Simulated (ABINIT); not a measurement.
## La2O3 (P-3m1): a self-consistent loop beyond G0W0, cycle by cycle

How far does self-consistency move the gap of La2O3 (P-3m1)?

Method: PBE and many-body steps on it, plane waves, in ABINIT 10.8.3.

Report form: the programs' logs are mostly left out.

## Step 1: Set-up

The structure is trigonal, space group P-3m1 (No. 164). Conventional cell: a = 3.931 Å, b = 3.931 Å, c = 6.112 Å, α = 90.00°, β = 90.00°, γ = 120.00°. Nearest to La lie 7 O at 2.36 to 2.72 Å. O has 4 La at 2.36 to 2.44 Å nearest. Nearest to O lie 6 La at 2.72 Å. Farther neighbours and most contacts between anions are not listed.

Coordinates:

```cif
data_structure
_symmetry_space_group_name_H-M 'P 1'
_symmetry_Int_Tables_number 1
_cell_length_a 3.9308
_cell_length_b 3.9308
_cell_length_c 6.1120
_cell_angle_alpha 90.000
_cell_angle_beta 90.000
_cell_angle_gamma 120.000
_cell_volume 81.78
loop_
_atom_site_label
_atom_site_type_symbol
_atom_site_fract_x
_atom_site_fract_y
_atom_site_fract_z
_atom_site_occupancy
La1 La 0.66667 0.33333 0.75376 1
La2 La 0.33333 0.66667 0.24624 1
O3 O 0.66667 0.33333 0.35411 1
O4 O 0.33333 0.66667 0.64589 1
O5 O 0.00000 0.00000 0.00000 1
```

The cell and positions are those that the Materials Project relaxed with its own functionals (PBE, PBE+U or r2SCAN), kept fixed. Spin-orbit coupling is left out unless a step names it.

## Step 2: Empty states on the mesh, 3×3×2 mesh, 129 bands

This step: ABINIT 10.8.3; DFT, PBE, plane waves, norm-conserving pseudopotentials.

The sums over transitions need many empty states on a uniform mesh; this step solves for them.

The input, run.abi:

```
acell 3*1.0 Angstrom
rprim 
  3.930777878010 -0.000000000002 0.000000000000
  -1.965388939003 3.404153498992 0.000000000000
  0.000000000000 0.000000000000 6.111953520000
ntypat 2
znucl 57 8
natom 5
typat 1 1 2 2 2
xred 
  0.666666666667 0.333333333333 0.753764320000
  0.333333333333 0.666666666667 0.246235680000
  0.666666666667 0.333333333333 0.354109350000
  0.333333333333 0.666666666667 0.645890650000
  -0.000000000000 -0.000000000000 0.000000000000
pp_dirpath "pseudos"
pseudos "La.upf, O.upf"
ecut 50
ngkpt 3 3 2
nshiftk 1
shiftk 0 0 0
kptopt 1
chksymbreak 0
iscf -2
irdden 1
istwfk *1
nband 129
nbdbuf 10
tolwfr 1e-09
nstep 60
prtvol 0
indata_prefix "in"
outdata_prefix "out"
tmpdata_prefix "tmp"
```

Command:

```sh
> OMP_NUM_THREADS=1 mpirun -n 4 abinit run.abi > log
```

Elapsed: 84 s, on 4 MPI ranks of Arm Neoverse V1, shared host; peak memory 0.45 GiB; 5.6 min of CPU time.

Numbers from this step:

```yaml
gap: 3.940 eV
k_of_the_valence_top: 0.3333, 0, 0.5
k_of_the_conduction_bottom: 0.3333, 0.3333, 0
least_direct_gap: 3.982 eV
k_points_computed: 6
lowest_point_of_the_top_converged_band_above_the_valence_top: 52.1392 eV
```

On this mesh the gap is 3.940 eV.

The density comes from a self-consistent run that is not shown.

## Step 3: Screening, 3×3×2 mesh, 119 bands, screening to 130.6 eV

The RPA dielectric matrix is built and inverted for each q.

This step: RPA screening on PBE, plane waves, norm-conserving pseudopotentials.

Edit run.abi of step 2 so:

```diff
@@ -23,10 +23,11 @@
 chksymbreak 0
-iscf -2
-irdden 1
 istwfk *1
-nband 129
-nbdbuf 10
-tolwfr 1e-09
-nstep 60
-prtvol 0
+occopt 1
+irdwfk 1
+optdriver 3
+nband 119
+ecuteps 4.8
+inclvkb 2
+awtr 1
+symchi 1
 indata_prefix "in"
```

It took 49 s on 4 MPI ranks; peak memory 1.4 GiB.

Numbers from this step:

```
ε∞ with local fields, on this mesh, along the program's q direction : 4.561
the same without local fields                                       : 4.944
plasma frequency                                                    : 25.97 eV
plane waves in the screening matrix                                 : 287
```

Local fields lower ε∞ by 8 %. On a Γ-centred mesh this coarse the value itself is usually too large, while a short band sum pulls it down.

## Step 4: G0W0

The self-energy is evaluated for the states that the input lists, and the levels follow from it, in one-shot runs by the linearised quasiparticle equation.

This step: G0W0 on PBE, plane waves, norm-conserving pseudopotentials.

Edit run.abi of step 3 so:

```diff
@@ -26,8 +26,19 @@
 irdwfk 1
-optdriver 3
+optdriver 4
 nband 119
+gwcalctyp 0
+ecutsigx 50
+symsigma 1
+nkptgw 3
+kptgw 
+  0.3333333333 0.0000000000 0.5000000000
+  0.3333333333 0.3333333333 0.0000000000
+  0.0000000000 0.0000000000 0.0000000000
+bdgw 
+  19 22
+  19 23
+  18 23
 ecuteps 4.8
-inclvkb 2
-awtr 1
-symchi 1
+irdscr 1
+ppmodel 1
 indata_prefix "in"
```

Run time: 20 s. Hardware: 4 MPI ranks; peak memory 1.1 GiB; 82 s of CPU time.

This step gave:

```yaml
g0w0_gap_on_the_points_computed: 5.09 eV
starting_gap_on_the_mesh: 3.940 eV
k_of_the_valence_top: 0.3333, 0, 0.5
k_of_the_conduction_bottom: 0.3333, 0.3333, 0
z_at_the_valence_top: 0.78
z_at_the_conduction_bottom: 0.827
least_direct_g0w0_gap_on_the_computed_points: 5.135 eV
```

The gap on the mesh goes from 3.94 eV to 5.09 eV, a correction of +1.15 eV.

## Step 5: evGW0, cycle 1

This step: evGW0 on PBE, plane waves, norm-conserving pseudopotentials.

Edit run.abi of step 4 so:

```diff
@@ -28,14 +28,20 @@
 nband 119
-gwcalctyp 0
+gwcalctyp 10
 ecutsigx 50
 symsigma 1
-nkptgw 3
+nkptgw 6
 kptgw 
+  0.0000000000 0.0000000000 0.0000000000
+  0.3333333333 0.0000000000 0.0000000000
+  0.3333333333 0.3333333333 0.0000000000
+  0.0000000000 0.0000000000 0.5000000000
   0.3333333333 0.0000000000 0.5000000000
-  0.3333333333 0.3333333333 0.0000000000
-  0.0000000000 0.0000000000 0.0000000000
+  0.3333333333 0.3333333333 0.5000000000
 bdgw 
-  19 22
-  19 23
-  18 23
+  12 24
+  12 24
+  12 24
+  12 24
+  12 24
+  12 24
 ecuteps 4.8
```

The job ended after 96 s (4 MPI ranks; peak memory 1.7 GiB; 6.4 min of CPU time).

Numbers from this step:

```
quasiparticle gap on the mesh                         : 5.326 eV
gap of the density functional on the mesh             : 3.940 eV
k of the valence top                                  : 0, 0, 0
k of the conduction bottom                            : 0.3333, 0.3333, 0
Z at the valence top                                  : 0.782
Z at the conduction bottom                            : 0.827
least direct quasiparticle gap on the computed points : 5.374 eV
```

Against G0W0 in ABINIT (3×3×2 mesh, 119 bands, screening to 130.6 eV, Godby-Needs plasmon pole), the gap moves by +0.236 eV. This first cycle still uses the starting levels; it takes the full correction, at all points of the mesh, and its linearised value is 5.090 eV.

## Step 6: evGW0, cycle 2

The corrected levels of the last cycle go back in.

Edit run.abi of step 5 so:

```diff
@@ -49,2 +49,3 @@
 ppmodel 1
+irdqps 1
 indata_prefix "in"
```

The job ended after 96 s (4 MPI ranks; peak memory 1.7 GiB; 6.4 min of CPU time).

This step gave:

- quasiparticle gap on the mesh: 5.245 eV
- gap of the density functional on the mesh: 3.940 eV
- k of the valence top: 0.3333, 0, 0.5
- k of the conduction bottom: 0.3333, 0.3333, 0
- least direct quasiparticle gap on the computed points: 5.296 eV

Against the cycle before, the gap moves by −0.081 eV.

## Step 7: evGW0, cycle 3

run.abi is that of step 6.

Run time: 96 s. Hardware: 4 MPI ranks; peak memory 1.7 GiB.

This step gave:

```yaml
quasiparticle_gap_on_the_mesh: 5.241 eV
gap_of_the_density_functional_on_the_mesh: 3.940 eV
k_of_the_valence_top: 0.3333, 0, 0.5
k_of_the_conduction_bottom: 0.3333, 0.3333, 0
least_direct_quasiparticle_gap_on_the_computed_points: 5.29 eV
```

Against the cycle before, the gap moves by −0.004 eV.

## Step 8: Screening, 3×3×2 mesh, 119 bands, screening to 130.6 eV

This step: RPA screening on PBE, plane waves, norm-conserving pseudopotentials.

Edit run.abi of step 7 so:

```diff
@@ -26,26 +26,13 @@
 irdwfk 1
-optdriver 4
+optdriver 3
 nband 119
+ecuteps 4.8
+inclvkb 2
+awtr 1
+symchi 1
 gwcalctyp 10
-ecutsigx 50
-symsigma 1
-nkptgw 6
-kptgw 
-  0.0000000000 0.0000000000 0.0000000000
-  0.3333333333 0.0000000000 0.0000000000
-  0.3333333333 0.3333333333 0.0000000000
-  0.0000000000 0.0000000000 0.5000000000
-  0.3333333333 0.0000000000 0.5000000000
-  0.3333333333 0.3333333333 0.5000000000
-bdgw 
-  12 24
-  12 24
-  12 24
-  12 24
-  12 24
-  12 24
-ecuteps 4.8
-irdscr 1
-ppmodel 1
-irdqps 1
+mbpt_sciss 2.244 eV
+nqptdm 1
+qptdm 
+  0 0 0
 indata_prefix "in"
```

The job ended after 29 s (4 MPI ranks; peak memory 1.4 GiB; 1.9 min of CPU time).

This step gave:

```yaml
eps_infinity_with_local_fields_on_this_mesh_along_the_program_s_q_direction: 3.825
the_same_without_local_fields: 4.108
plasma_frequency: 25.97 eV
plane_waves_in_the_screening_matrix: 287
```

This screening uses the functional's bands under a rigid shift, the mean opening of the cycle before.

## Step 9: Screening, 3×3×2 mesh, 119 bands, screening to 130.6 eV

This step: RPA screening on PBE from quasiparticle energies, plane waves, norm-conserving pseudopotentials.

Edit run.abi of step 8 so:

```diff
@@ -32,7 +32,11 @@
 symchi 1
+irdqps 1
 gwcalctyp 10
-mbpt_sciss 2.244 eV
-nqptdm 1
+nqptdm 5
 qptdm 
-  0 0 0
+  0.3333333333 0.0000000000 0.0000000000
+  0.3333333333 0.3333333333 0.0000000000
+  0.0000000000 0.0000000000 0.5000000000
+  0.3333333333 0.0000000000 0.5000000000
+  0.3333333333 0.3333333333 0.5000000000
 indata_prefix "in"
```

The input, mrgscr.stdin:

```
2
merged
q0_SCR
out_SCR
1
```

Command:

```sh
> OMP_NUM_THREADS=1 mpirun -n 4 abinit run.abi > log; mrgscr < mrgscr.stdin
```

Wall time 22 s (4 MPI ranks); peak memory 1 GiB; 87 s of CPU time.

This step gave:

* plasma frequency: 25.97 eV
* plane waves in the screening matrix: 287

This screening reads the quasiparticle levels of the cycle before.

## Step 10: evGW, cycle 1

This step: evGW on PBE, plane waves, norm-conserving pseudopotentials.

Edit run.abi of step 9 so:

```diff
@@ -26,12 +26,10 @@
 irdwfk 1
-optdriver 3
+optdriver 4
 nband 119
-ecuteps 4.8
-inclvkb 2
-awtr 1
-symchi 1
-irdqps 1
 gwcalctyp 10
-nqptdm 5
-qptdm 
+ecutsigx 50
+symsigma 1
+nkptgw 6
+kptgw 
+  0.0000000000 0.0000000000 0.0000000000
   0.3333333333 0.0000000000 0.0000000000
@@ -41,2 +39,13 @@
   0.3333333333 0.3333333333 0.5000000000
+bdgw 
+  12 24
+  12 24
+  12 24
+  12 24
+  12 24
+  12 24
+ecuteps 4.8
+irdscr 1
+ppmodel 1
+irdqps 1
 indata_prefix "in"
```

Command:

```sh
> OMP_NUM_THREADS=1 mpirun -n 4 abinit run.abi > log
```

Run time: 97 s. Hardware: 4 MPI ranks; peak memory 1.7 GiB; 6.4 min of CPU time.

This step gave:

| Item | Value |
| --- | --- |
| quasiparticle gap on the mesh | 5.517 eV |
| gap of the density functional on the mesh | 3.940 eV |
| k of the valence top | 0.3333, 0, 0.5 |
| k of the conduction bottom | 0.3333, 0.3333, 0 |
| least direct quasiparticle gap on the computed points | 5.573 eV |

Against G0W0 in ABINIT (3×3×2 mesh, 119 bands, screening to 130.6 eV, Godby-Needs plasmon pole), the gap moves by +0.427 eV.

## Step 11: Screening, 3×3×2 mesh, 119 bands, screening to 130.6 eV

This step: RPA screening on PBE, plane waves, norm-conserving pseudopotentials.

Edit run.abi of step 10 so:

```diff
@@ -26,26 +26,13 @@
 irdwfk 1
-optdriver 4
+optdriver 3
 nband 119
+ecuteps 4.8
+inclvkb 2
+awtr 1
+symchi 1
 gwcalctyp 10
-ecutsigx 50
-symsigma 1
-nkptgw 6
-kptgw 
-  0.0000000000 0.0000000000 0.0000000000
-  0.3333333333 0.0000000000 0.0000000000
-  0.3333333333 0.3333333333 0.0000000000
-  0.0000000000 0.0000000000 0.5000000000
-  0.3333333333 0.0000000000 0.5000000000
-  0.3333333333 0.3333333333 0.5000000000
-bdgw 
-  12 24
-  12 24
-  12 24
-  12 24
-  12 24
-  12 24
-ecuteps 4.8
-irdscr 1
-ppmodel 1
-irdqps 1
+mbpt_sciss 2.549 eV
+nqptdm 1
+qptdm 
+  0 0 0
 indata_prefix "in"
```

Run time: 29 s. Hardware: 4 MPI ranks; peak memory 1.4 GiB; 1.9 min of CPU time.

Numbers from this step:

| Quantity | Value |
| --- | --- |
| ε∞ with local fields, on this mesh, along the program's q direction | 3.750 |
| the same without local fields | 4.024 |
| plasma frequency | 25.97 eV |
| plane waves in the screening matrix | 287 |

This screening uses the functional's bands under a rigid shift, the mean opening of the cycle before.

## Step 12: Screening, 3×3×2 mesh, 119 bands, screening to 130.6 eV

This step: RPA screening on PBE from quasiparticle energies, plane waves, norm-conserving pseudopotentials.

Edit run.abi of step 11 so:

```diff
@@ -32,7 +32,11 @@
 symchi 1
+irdqps 1
 gwcalctyp 10
-mbpt_sciss 2.549 eV
-nqptdm 1
+nqptdm 5
 qptdm 
-  0 0 0
+  0.3333333333 0.0000000000 0.0000000000
+  0.3333333333 0.3333333333 0.0000000000
+  0.0000000000 0.0000000000 0.5000000000
+  0.3333333333 0.0000000000 0.5000000000
+  0.3333333333 0.3333333333 0.5000000000
 indata_prefix "in"
```

mrgscr.stdin is that of step 9.

Command:

```sh
> OMP_NUM_THREADS=1 mpirun -n 4 abinit run.abi > log; mrgscr < mrgscr.stdin
```

Run time: 22 s. Hardware: 4 MPI ranks; peak memory 1 GiB; 86 s of CPU time.

Numbers from this step:

```yaml
plasma_frequency: 25.97 eV
plane_waves_in_the_screening_matrix: 287
```

This screening reads the quasiparticle levels of the cycle before.

## Step 13: evGW, cycle 2

This step: evGW on PBE, plane waves, norm-conserving pseudopotentials.

Edit run.abi of step 12 so:

```diff
@@ -26,12 +26,10 @@
 irdwfk 1
-optdriver 3
+optdriver 4
 nband 119
-ecuteps 4.8
-inclvkb 2
-awtr 1
-symchi 1
-irdqps 1
 gwcalctyp 10
-nqptdm 5
-qptdm 
+ecutsigx 50
+symsigma 1
+nkptgw 6
+kptgw 
+  0.0000000000 0.0000000000 0.0000000000
   0.3333333333 0.0000000000 0.0000000000
@@ -41,2 +39,13 @@
   0.3333333333 0.3333333333 0.5000000000
+bdgw 
+  12 24
+  12 24
+  12 24
+  12 24
+  12 24
+  12 24
+ecuteps 4.8
+irdscr 1
+ppmodel 1
+irdqps 1
 indata_prefix "in"
```

Command:

```sh
> OMP_NUM_THREADS=1 mpirun -n 4 abinit run.abi > log
```

Elapsed: 96 s, on 4 MPI ranks; peak memory 1.7 GiB.

Numbers from this step:

- quasiparticle gap on the mesh: 5.534 eV
- gap of the density functional on the mesh: 3.940 eV
- k of the valence top: 0.3333, 0, 0.5
- k of the conduction bottom: 0.3333, 0.3333, 0
- least direct quasiparticle gap on the computed points: 5.591 eV

Against the cycle before, the gap moves by +0.017 eV.

## Step 14: Screening, 3×3×2 mesh, 119 bands, screening to 130.6 eV

This step: RPA screening on PBE, plane waves, norm-conserving pseudopotentials.

Edit run.abi of step 13 so:

```diff
@@ -26,26 +26,13 @@
 irdwfk 1
-optdriver 4
+optdriver 3
 nband 119
+ecuteps 4.8
+inclvkb 2
+awtr 1
+symchi 1
 gwcalctyp 10
-ecutsigx 50
-symsigma 1
-nkptgw 6
-kptgw 
-  0.0000000000 0.0000000000 0.0000000000
-  0.3333333333 0.0000000000 0.0000000000
-  0.3333333333 0.3333333333 0.0000000000
-  0.0000000000 0.0000000000 0.5000000000
-  0.3333333333 0.0000000000 0.5000000000
-  0.3333333333 0.3333333333 0.5000000000
-bdgw 
-  12 24
-  12 24
-  12 24
-  12 24
-  12 24
-  12 24
-ecuteps 4.8
-irdscr 1
-ppmodel 1
-irdqps 1
+mbpt_sciss 2.562 eV
+nqptdm 1
+qptdm 
+  0 0 0
 indata_prefix "in"
```

The job ended after 29 s (4 MPI ranks; peak memory 1.4 GiB; 1.9 min of CPU time).

This step gave:

| Quantity | Value |
| --- | --- |
| ε∞ with local fields, on this mesh, along the program's q direction | 3.747 |
| the same without local fields | 4.021 |
| plasma frequency | 25.97 eV |
| plane waves in the screening matrix | 287 |

This screening uses the functional's bands under a rigid shift, the mean opening of the cycle before.

## Step 15: Screening, 3×3×2 mesh, 119 bands, screening to 130.6 eV

This step: RPA screening on PBE from quasiparticle energies, plane waves, norm-conserving pseudopotentials.

Edit run.abi of step 14 so:

```diff
@@ -32,7 +32,11 @@
 symchi 1
+irdqps 1
 gwcalctyp 10
-mbpt_sciss 2.562 eV
-nqptdm 1
+nqptdm 5
 qptdm 
-  0 0 0
+  0.3333333333 0.0000000000 0.0000000000
+  0.3333333333 0.3333333333 0.0000000000
+  0.0000000000 0.0000000000 0.5000000000
+  0.3333333333 0.0000000000 0.5000000000
+  0.3333333333 0.3333333333 0.5000000000
 indata_prefix "in"
```

mrgscr.stdin is that of step 12.

Command:

```sh
> OMP_NUM_THREADS=1 mpirun -n 4 abinit run.abi > log; mrgscr < mrgscr.stdin
```

It took 22 s on 4 MPI ranks; peak memory 1 GiB.

Numbers from this step:

```yaml
plasma_frequency: 25.97 eV
plane_waves_in_the_screening_matrix: 287
```

This screening reads the quasiparticle levels of the cycle before.

## Step 16: evGW, cycle 3

This step: evGW on PBE, plane waves, norm-conserving pseudopotentials.

Edit run.abi of step 15 so:

```diff
@@ -26,12 +26,10 @@
 irdwfk 1
-optdriver 3
+optdriver 4
 nband 119
-ecuteps 4.8
-inclvkb 2
-awtr 1
-symchi 1
-irdqps 1
 gwcalctyp 10
-nqptdm 5
-qptdm 
+ecutsigx 50
+symsigma 1
+nkptgw 6
+kptgw 
+  0.0000000000 0.0000000000 0.0000000000
   0.3333333333 0.0000000000 0.0000000000
@@ -41,2 +39,13 @@
   0.3333333333 0.3333333333 0.5000000000
+bdgw 
+  12 24
+  12 24
+  12 24
+  12 24
+  12 24
+  12 24
+ecuteps 4.8
+irdscr 1
+ppmodel 1
+irdqps 1
 indata_prefix "in"
```

Command:

```sh
> OMP_NUM_THREADS=1 mpirun -n 4 abinit run.abi > log
```

Run time: 97 s. Hardware: 4 MPI ranks; peak memory 1.7 GiB.

Numbers from this step:

| Item | Value |
| --- | --- |
| quasiparticle gap on the mesh | 5.537 eV |
| gap of the density functional on the mesh | 3.940 eV |
| k of the valence top | 0.3333, 0, 0.5 |
| k of the conduction bottom | 0.3333, 0.3333, 0 |
| least direct quasiparticle gap on the computed points | 5.593 eV |

Against the cycle before, the gap moves by +0.003 eV.

## Step 17: Side by side

Times are wall times on 4 MPI ranks of Arm Neoverse V1, shared host, good to a factor of about two. A run's time includes the screening step that it read.

| run | mesh | bands | screening cutoff (eV) | DFT gap (eV) | gap on the mesh (eV) | direct (eV) | ε∞ used | time |
| --- | --- | --- | --- | --- | --- | --- | --- | --- |
| G0W0 | 3×3×2 | 119 | 130.6 | 3.940 | 5.090 | 5.135 | 4.56 | 70 s |
| evGW0, cycle 1 | 3×3×2 | 119 | 130.6 | 3.940 | 5.326 | 5.374 | 4.56 | 2.4 min |
| evGW0, cycle 2 | 3×3×2 | 119 | 130.6 | 3.940 | 5.245 | 5.296 | 4.56 | 2.4 min |
| evGW0, cycle 3 | 3×3×2 | 119 | 130.6 | 3.940 | 5.241 | 5.290 | 4.56 | 2.4 min |
| evGW, cycle 1 | 3×3×2 | 119 | 130.6 | 3.940 | 5.517 | 5.573 | 3.82 | 2.5 min |
| evGW, cycle 2 | 3×3×2 | 119 | 130.6 | 3.940 | 5.534 | 5.591 | 3.75 | 2.4 min |
| evGW, cycle 3 | 3×3×2 | 119 | 130.6 | 3.940 | 5.537 | 5.593 | 3.75 | 2.5 min |

## Step 18: Outcome

| Property | Result |
| --- | --- |
| G0W0 | 5.090 eV |
| evGW0, cycle 1 | 5.326 eV |
| evGW0, cycle 2 | 5.245 eV |
| evGW0, cycle 3 | 5.241 eV |
| evGW, cycle 1 | 5.517 eV |
| evGW, cycle 2 | 5.534 eV |
| evGW, cycle 3 | 5.537 eV |
| known limits | not at the basis limit; no spin-orbit coupling; coarse k mesh |

Only the bands that the input lists are updated; the others, empty or deep, keep the functional's energies or take a rigid shift. The evGW loop starts from the last levels of evGW0, so its cycles and time come on top of those. evGW0 ends at 5.24 eV, +0.15 eV from G0W0, after 3 cycles that took 4.8 min beside the first screening; the last moved the gap by 0.004 eV. evGW ends at 5.54 eV, +0.45 eV from G0W0, after 3 cycles that took 7.4 min beside the first screening; the last moved the gap by 0.003 eV. The first cycle of evGW0 takes the full correction, without the factor Z, so it overshoots the one-shot value. Bands and cutoff are finite, so the gap is not at the basis limit. The miss can reach some tenths of an eV and take either sign; the mesh is an error of its own. A denser mesh or path gives a starting gap of 3.85 eV: the GW mesh misses a band edge, so its gaps are not the fundamental one. The 3×3×2 mesh is coarse for this cell, which bears on the long-range parts of exchange and screening. In the updated screening the q = 0 part is built from Kohn-Sham bands under a rigid shift, the other q from the quasiparticle levels. The many-body steps are scalar-relativistic: spin-orbit coupling is not in them.

[Paths, hosts, dates, memory and timing lines, banners, echoed tables and standing remarks are left out of the program output.]

[Logs are printed without paths, hosts, clocks, repeated set-up lines and the standing remarks that a program may print on its own settings, such as how far it seeks lower states.]

[Runs of the session that timed out or met a known fault of the program may be left out.]

[Hosts, paths, dates, database ids (printed as entryN), source tags and the programs' standing remarks are cut or masked in the printed files.]

[G0W0 gaps are taken among the corrected bands and points alone; a level outside them can change the order at an edge.]

[Where the unnamed code stands beside ABINIT at settings called matched, ABINIT's density can come from a denser mesh and the files from another edition; pairs whose starting gaps differed by over 0.03 eV were left out, so agreement reads better than it is.]
